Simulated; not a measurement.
# V_O (site 2) (+1) in a 96-atom cell of HfO2 (P2_1/c)

How does the lattice of HfO2 (P2_1/c) respond to V_O (site 2) at charge +1, and which states lie at the filling edge? The model is a cell of 96 host atoms with 1 O taken out.

Program: an electronic-structure code. Level of theory: plane-wave PAW DFT, r2SCAN; relaxation and single points of a defect supercell at fixed charge in a uniform background. Results are calculated unless marked as measured.

## (1) Starting point

The cell holds 95 atoms: 32 Hf and 63 O. Cell: a = 10.229 Å, b = 10.363 Å, c = 10.593 Å, α = 90.0°, β = 99.5°, γ = 90.0°. It derives from HfO2 (space group P2_1/c). Nearest the centre at fractional (0.724, 0.371, 0.489): Hf49 at 2.14 Å, Hf50 at 2.16 Å, Hf87 at 2.24 Å, Hf62 at 2.25 Å, O69 at 2.53 Å, O66 at 2.57 Å, O55 at 2.65 Å, O67 at 2.65 Å. The cell carries charge +1.

Known beforehand: the electronic dielectric constant, principal values (4.68, 5.06, 5.10), and the static one, principal values (15.30, 19.46, 21.76), computed on the host (DFPT, PBEsol, on the r2SCAN cell), and a cell off the functional's own equilibrium shifts the ionic part.

The cell's shortest repeat is 10.2 Å.

The total moment is held at 1 μB.

## (2) Relaxation, r2SCAN

Each atom starts 0.05 Å or so off its site in a random direction. Forces are taken at one point at (¼, ¼, ¼). The cell holds 1 electron fewer than the neutral one, with a uniform background that keeps it neutral on the whole. The electron count is odd, so at least one spin is unpaired; this run locks the moment at 1 μB.

File qp1_M1.relax/input.yaml:

```yaml
crystal:
  lattice:
    - [10.22945049, 0.0, 0.00878192]
    - [0.0, 10.36262867, 0.0]
    - [-1.7504376, 0.0, 10.44767514]
  atoms:
    - { symbol: Hf, position: [0.13808867, 0.22908642, 0.35413071] }
    - { symbol: Hf, position: [0.36191133, 0.47908642, 0.39586929] }
    - { symbol: Hf, position: [0.36191133, 0.27091358, 0.14586929] }
[... 1 atom line left out ...]
    - { symbol: O, position: [0.22399849, 0.37118579, 0.48921096] }
[... 4 atom lines left out ...]
    - { symbol: O, position: [0.46502867, 0.41673768, 0.07786839] }
    - { symbol: O, position: [0.46502867, 0.33326232, 0.32786839] }
    - { symbol: O, position: [0.03497133, 0.08326232, 0.42213161] }
[... 2 atom lines left out ...]
    - { symbol: Hf, position: [0.36191133, 0.27091358, 0.64586929] }
[... 3 atom lines left out ...]
    - { symbol: O, position: [0.27600151, 0.12881421, 0.51078904] }
[... 1 atom line left out ...]
    - { symbol: O, position: [0.03497133, 0.16673768, 0.67213161] }
    - { symbol: O, position: [0.46502867, 0.41673768, 0.57786839] }
    - { symbol: O, position: [0.46502867, 0.33326232, 0.82786839] }
[... 12 atom lines left out ...]
    - { symbol: O, position: [0.03497133, 0.58326232, 0.42213161] }
[... 3 atom lines left out ...]
    - { symbol: Hf, position: [0.13808867, 0.52091358, 0.60413071] }
[... 4 atom lines left out ...]
    - { symbol: O, position: [0.03497133, 0.66673768, 0.67213161] }
[... 3 atom lines left out ...]
    - { symbol: Hf, position: [0.63808867, 0.22908642, 0.35413071] }
    - { symbol: Hf, position: [0.86191133, 0.47908642, 0.39586929] }
    - { symbol: Hf, position: [0.86191133, 0.27091358, 0.14586929] }
[... 1 atom line left out ...]
    - { symbol: O, position: [0.77600151, 0.12118579, 0.26078904] }
[... 1 atom line left out ...]
    - { symbol: O, position: [0.72399849, 0.37881421, 0.23921096] }
    - { symbol: O, position: [0.53497133, 0.16673768, 0.17213161] }
[... 1 atom line left out ...]
    - { symbol: O, position: [0.96502867, 0.33326232, 0.32786839] }
    - { symbol: O, position: [0.53497133, 0.08326232, 0.42213161] }
    - { symbol: Hf, position: [0.63808867, 0.22908642, 0.85413071] }
    - { symbol: Hf, position: [0.86191133, 0.47908642, 0.89586929] }
    - { symbol: Hf, position: [0.86191133, 0.27091358, 0.64586929] }
    - { symbol: Hf, position: [0.63808867, 0.02091358, 0.60413071] }
[... 1 atom line left out ...]
    - { symbol: O, position: [0.77600151, 0.12118579, 0.76078904] }
    - { symbol: O, position: [0.77600151, 0.12881421, 0.51078904] }
    - { symbol: O, position: [0.72399849, 0.37881421, 0.73921096] }
    - { symbol: O, position: [0.53497133, 0.16673768, 0.67213161] }
    - { symbol: O, position: [0.96502867, 0.41673768, 0.57786839] }
    - { symbol: O, position: [0.96502867, 0.33326232, 0.82786839] }
[... 1 atom line left out ...]
    - { symbol: Hf, position: [0.63808867, 0.72908642, 0.35413071] }
    - { symbol: Hf, position: [0.86191133, 0.97908642, 0.39586929] }
[... 1 atom line left out ...]
    - { symbol: Hf, position: [0.63808867, 0.52091358, 0.10413071] }
    - { symbol: O, position: [0.72399849, 0.87118579, 0.48921096] }
    - { symbol: O, position: [0.77600151, 0.62118579, 0.26078904] }
[... 2 atom lines left out ...]
    - { symbol: O, position: [0.53497133, 0.66673768, 0.17213161] }
[... 2 atom lines left out ...]
    - { symbol: O, position: [0.53497133, 0.58326232, 0.42213161] }
[... 2 atom lines left out ...]
    - { symbol: Hf, position: [0.86191133, 0.77091358, 0.64586929] }
    - { symbol: Hf, position: [0.63808867, 0.52091358, 0.60413071] }
[... 1 atom line left out ...]
    - { symbol: O, position: [0.77600151, 0.62118579, 0.76078904] }
    - { symbol: O, position: [0.77600151, 0.62881421, 0.51078904] }
[... 1 atom line left out ...]
    - { symbol: O, position: [0.53497133, 0.66673768, 0.67213161] }
[... 2 atom lines left out ...]
    - { symbol: O, position: [0.53497133, 0.58326232, 0.92213161] }
  host:
    repeats: [2, 2, 2]
    atoms:
      - { symbol: Hf, position: [0.27617734, 0.45817284, 0.70826142] }
      - { symbol: Hf, position: [0.72382266, 0.95817284, 0.79173858] }
      # ... 10 more atoms of the perfect host
total_charge: 1
basis:
  ecutwfc: 500
  xc_grid: 2
hamiltonian:
  xc: r2scan
  pseudopotentials: { kind: paw, paw: { folder: soft_1 } }
kpoints:
  mp_grid: { grid: [1, 1, 1], shift: [0.25, 0.25, 0.25] }
magnetization:
  spin_polarized: true
  initial_magnetization: 1
  spin_locking: { lock_magnetization: hard }
scf:
  occupations: { method: fixed }
  max_iter: 100
output:
  forces: true
  charged_corrections:
    epsilon: [[5.04, 0.0, 0.14], [0.0, 5.06, 0.0], [0.14, 0.0, 4.74]]
    static_epsilon: [[21.35, 0.0, 1.58], [0.0, 19.46, 0.0], [1.58, 0.0, 15.71]]
    defect_position: [0.723998, 0.371186, 0.489211]
relax:
  f_tol: 0.02
  max_steps: 80
  random_displacement: { amplitude: 0.05, seed: 2393 }
checkpoint:
  write: "../qp1_M1.relax.run"
  compress: false
  write_wavefunctions: true
  write_every: 100000
```

On the command line:

```sh
$ dft run input.yaml --threads 32 --pin off --max-ram 56524MiB --backend cuda --events-out ev --progress --plain --runs-dir out --max-vram 78GiB
```

Output:

```text
Warning: This run holds its total moment fixed (magnetization.spin_locking.lock_magnetization: hard) and mixes its density by anderson or broyden (scf.mixing.algorithm, typed or taken by auto). Slabs  [...]
Engine: dft, aarch64-unknown-linux-gnu
[...]
Pseudopotential: Hf, paw, valence charge 26, recommended cutoff 500 eV (meta_gga), soft_1/Hf.paw
Pseudopotential: O, paw, valence charge 6, recommended cutoff 500 eV (meta_gga), soft_1/O.paw
Functional definition: r2SCAN
[...]
Crystal: 95 atoms, lattice volume = 1107.655 Å³
Basis set: ecut = 500 eV, 28081 PW (Γ), exchange–correlation on 150×160×160 points (8 copies of the dense FFT grid, shifted against one another)
Bands: 726, of which v1, the nominal top of the filled ones, is band 605 counted from 1 (604 counted from 0)
[...]
SCF iter   2: F=—  HF=-539512.705532 eV  |F-HF|=—  |Δ(HF+E_count)|=    8.76e0  Δρ=3.16e-2 (↑3.16e-2 ↓3.15e-2)  dr2=3.63e1  dr2_τ=4.57e-1  dr2_m=2.78e-3  M=1.000 μB ∫|m|=1.145 μB  β_m=1.20  ethr=3.10e- [...]
[...]
SCF iter  13: F=-539508.844242 eV  HF=-539508.844237 eV  |F-HF|=5.26e-6  |Δ(HF+E_count)|=   2.69e-5  Δρ=9.24e-6 (↑8.78e-6 ↓9.24e-6)  dr2=2.05e-6  dr2_τ=4.69e-8  dr2_m=1.41e-8  M=1.000 μB ∫|m|=1.068 μB [...]
SCF 1 converged in 13 iterations: F = -539508.844242 eV  dr2 = 2.05e-6
[...]
relax step   1: F+E_penalty+E_count = -539508.84424191 eV  Δ(F+E_penalty+E_count) = +0.000e0 eV  max|allowed force component| = 3.126e0 eV/Å  Δτ_max = 0.0000 Å  (13 SCF iters, dr2 threshold 1.00e-5 eV [...]
[...]
SCF 2 converged in 9 iterations: F = -539511.294101 eV  dr2 = 1.14e-5
[...]
relax step   5: F+E_penalty+E_count = -539511.87259873 eV  Δ(F+E_penalty+E_count) = -6.274e-4 eV  max|allowed force component| = 1.289e-2 eV/Å  Δτ_max = 0.0057 Å  (8 SCF iters, accepted)
[...]
SCF 6 converged in 2 iterations: F = -539511.872599 eV  dr2 = 6.42e-8
[...]
SCF converged after 2 iterations
[...]
```

Wall time 14 s (1 × NVIDIA GB200 with 32 threads of Arm Neoverse V2, shared host); peak memory 4.1 GiB.

The steps of the relaxation:

```csv
step,energy less that of the first step (eV),largest force component (eV/Å)
1,0.0000,3.1265
2,-2.4499,1.3563
3,-3.0176,0.1558
4,-3.0277,0.0355
5,-3.0284,0.0129
```

The atoms that moved most (Å, from the sites as typed, ahead of the random displacement, the mean shift of all atoms taken out):

```csv
atom,dx,dy,dz,length
O66,-0.044,0.137,-0.025,0.146
O69,-0.091,0.001,-0.033,0.097
O67,0.020,-0.002,-0.088,0.091
Hf87,-0.050,0.064,0.035,0.088
Hf49,-0.025,-0.047,-0.070,0.087
Hf62,0.049,-0.039,0.060,0.087
Hf50,0.050,0.032,-0.037,0.070
O55,-0.009,-0.001,0.053,0.054
```

The largest force component ends at 0.0129 eV/Å, within the tolerance of 0.02 eV/Å. The energy fell by 3.03 eV, counted from the randomly displaced start.

The atoms nearest to the centre after the run:

```csv
atom,distance (Å)
Hf49,2.228
Hf50,2.237
Hf87,2.320
Hf62,2.334
O66,2.427
O69,2.441
O67,2.552
O55,2.602
```

## (3) Single point on the relaxed structure

The relaxed structure is kept and the sampling changed to a 2×2×2 shifted mesh. This run also reports how far each state near the gap is spread, and the spin density at the nuclei.

The sampling is now a 2×2×2 shifted mesh.

File qp1_M1.point/input.yaml:

```yaml
crystal:
  checkpoint: "../qp1_M1.relax.run"
  host: checkpoint
total_charge: 1
basis:
  ecutwfc: 500
  xc_grid: 2
hamiltonian:
  xc: r2scan
  pseudopotentials: { kind: paw, paw: { folder: soft_1 } }
kpoints:
  mp_grid: { grid: [2, 2, 2], shift: [0.5, 0.5, 0.5] }
magnetization:
  spin_polarized: true
  initial_magnetization: 1
  spin_locking: { lock_magnetization: hard }
scf:
  occupations: { method: fermi_dirac, width: 0.01 }
  max_iter: 100
output:
  forces: true
  eigenvalues: true
  charged_corrections:
    epsilon: [[5.04, 0.0, 0.14], [0.0, 5.06, 0.0], [0.14, 0.0, 4.74]]
    static_epsilon: [[21.35, 0.0, 1.58], [0.0, 19.46, 0.0], [1.58, 0.0, 15.71]]
    defect_position: [0.723998, 0.371186, 0.489211]
  eigenstates: { localisation: true }
  populations: true
  efg: {}
checkpoint:
  read: "../qp1_M1.relax.run"
  write: "../qp1_M1.point.run"
  compress: false
  write_wavefunctions: false
  write_every: 100000
```

Output:

```text
[...]
crystal.checkpoint: the structure is that of <dir>, a `relax` run, at its step 5: its result, under r2scan at a charge of 1 e; 95 atoms read, 0 with a starting moment; crystal.structure_sha256 for thi [...]
Hf: output.efg is read without spin–orbit coupling, which moves field gradients at and beside such atoms by some per cent and up to a factor of two; PAW files take it under magnetization.noncollinear  [...]
[...]
Crystal: 95 atoms, lattice volume = 1107.655 Å³
Basis set: ecut = 500 eV, 28081 PW (Γ), exchange–correlation on 150×160×160 points (8 copies of the dense FFT grid, shifted against one another)
[...]
k-points: 4 of 8 (time reversal used)
[...]
SCF iter   1: F=—  HF=-539511.859701 eV  |F-HF|=—  |Δ(HF+E_count)|=         —  Δρ=2.24e-5 (↑2.24e-5 ↓1.89e-5)  dr2=1.09e-5  dr2_τ=2.14e-7  dr2_m=7.61e-7  M=1.000 μB ∫|m|=1.056 μB  β_m=1.20  ethr=2.62e [...]
[...]
SCF 1 converged in 5 iterations: F = -539511.866350 eV  dr2 = 4.21e-8
[...]
SCF converged after 5 iterations
[...]
--- Löwdin populations: 95 sites ---
[...]
spilling = 0.002735 (of n_electrons = 1209.000000)
[...]
```

Elapsed: 16 s, on 1 × NVIDIA GB200 with 32 threads; peak memory 5 GiB; 4.2 min of CPU time.

Under r2SCAN at a 2×2×2 shifted mesh the largest force component on this structure is 0.02 eV/Å.

States next to the filling edge at the first k-point, on the run's own zero (eigenstates.tsv). The participation number counts the atoms that a state is spread over, of 95; bands count from 0.

```csv
spin,band,energy (eV),occupation,participation,largest share on,share
down,598,12.052,1.00,43.9,O68,0.05
down,599,12.065,1.00,45.3,O58,0.05
down,600,12.135,1.00,58.6,O82,0.03
down,601,12.185,1.00,42.4,O35,0.04
down,602,12.376,1.00,28.1,O57,0.06
down,603,12.417,1.00,29.8,O34,0.05
down,604,16.079,0.00,10.2,Hf50,0.18
down,605,17.273,0.00,60.3,Hf49,0.05
down,606,17.359,0.00,66.7,Hf39,0.03
down,607,17.491,0.00,63.1,Hf25,0.03
down,608,17.564,0.00,34.3,Hf49,0.09
up,599,12.061,1.00,45.3,O58,0.05
up,600,12.132,1.00,57.7,O82,0.04
up,601,12.181,1.00,42.4,O35,0.04
up,602,12.373,1.00,28.7,O57,0.06
up,603,12.411,1.00,30.5,O34,0.05
up,604,14.631,1.00,10.5,Hf50,0.18
up,605,17.212,0.00,34.3,Hf50,0.09
up,606,17.337,0.00,60.9,Hf87,0.03
up,607,17.444,0.00,39.9,Hf49,0.09
up,608,17.491,0.00,57.5,Hf49,0.04
up,609,17.619,0.00,55.9,Hf16,0.04
```

Under r2SCAN at the first k-point of a 2×2×2 shifted mesh, the highest filled state is spin up, spread over 10 of 95 atoms, and the lowest empty one, 1.45 eV above it, is spin down, spread over 10 of 95 atoms.

The largest moments in the atoms' spheres: Hf50 0.04, Hf49 0.03, O69 0.03, O66 0.02, Hf62 0.02, O55 0.02 μB.

Contact couplings A = (2/3) μ0 ge μB gN μN ρs / (2S h), for each element's most abundant magnetic isotope:

```csv
atom,isotope,distance from the centre (Å),contact spin density (e/Å³),A (MHz)
Hf49,177Hf,2.23,2.88,77.5
Hf50,177Hf,2.24,2.49,67.0
Hf87,177Hf,2.32,1.33,35.8
Hf40,177Hf,4.48,0.806,21.7
O66,17O,2.43,0.212,-19.0
O69,17O,2.44,0.190,-17.1
O55,17O,2.60,0.157,-14.1
O92,17O,4.28,0.112,-10.1
O67,17O,2.55,0.0954,-8.6
O90,17O,2.68,0.0944,-8.5
```

From the caveats of place-levels on the r2SCAN run of this state at a 2×2×2 shifted mesh, each cut to its opening words:

- charge +1 (1 μB): flagged: stability check not made

## (4) Outcome

| Property | Result |
| --- | --- |
| charge | +1 |
| total moment | 1.00 μB, locked in the input |
| energy gained in the first finished relaxation of this state as set up | 3.03 eV, from the randomly displaced start |
| largest displacement from the ideal sites | 0.15 Å |
| atoms nearest to the centre | Hf 2.23, Hf 2.24, Hf 2.32, Hf 2.33, O 2.43, O 2.44 Å |
| correction by place-levels, image charge and alignment (r2SCAN) | 0.02 eV |
| highest filled state at the first k-point | spin up, spread over 10 of 95 atoms |
| lowest empty state at the first k-point | 1.45 eV above it, spin down, spread over 10 of 95 atoms |
| largest contact hyperfine coupling | 78 MHz (177Hf, Hf49) |

What this shows: At charge +1 the cell relaxes by 3.03 eV from its start (a figure that depends in part on that start) in its first finished relaxation; after the last one (r2SCAN) atoms stand up to 0.15 Å from the ideal sites; at the first k-point the highest filled state is spread over 10 of 95 atoms and the lowest empty one lies 1.45 eV above it. place-levels (r2SCAN) holds charge +1 at 1 μB, and puts (+2/+1) at 2.53 eV and (+1/0) at 2.93 eV above the valence top, with a gap of 4.60 eV. The energy fell by 3.028 eV from the randomly displaced start; against the sites as typed, O66 ends farthest off, by 0.15 Å, once the mean shift is taken out. Against a neutral run at the same places, place-levels reads the difference in charge as narrow (0.96 Å where it is widest against the cell, wide from 1.75 Å); the carrier so read can be that of either run. Limits: r2SCAN makes the gap too small and tends to spread out bound carriers; spin–orbit coupling, which can matter with heavy atoms, is left out.

[Logs are printed without paths, hosts, clocks, repeated set-up lines and the standing remarks that a program may print on its own settings, such as how far it seeks lower states.]

[Hosts, paths, dates, database ids (printed as entryN), source tags and the programs' standing remarks are cut or masked in the printed files.]

[A defect's name tells the site on which it was built; relaxed atoms can leave that site.]

[For some hosts the program warned that the k-mesh of the response run may be too coarse for force constants and the static dielectric constant; such warnings are not shown here.]
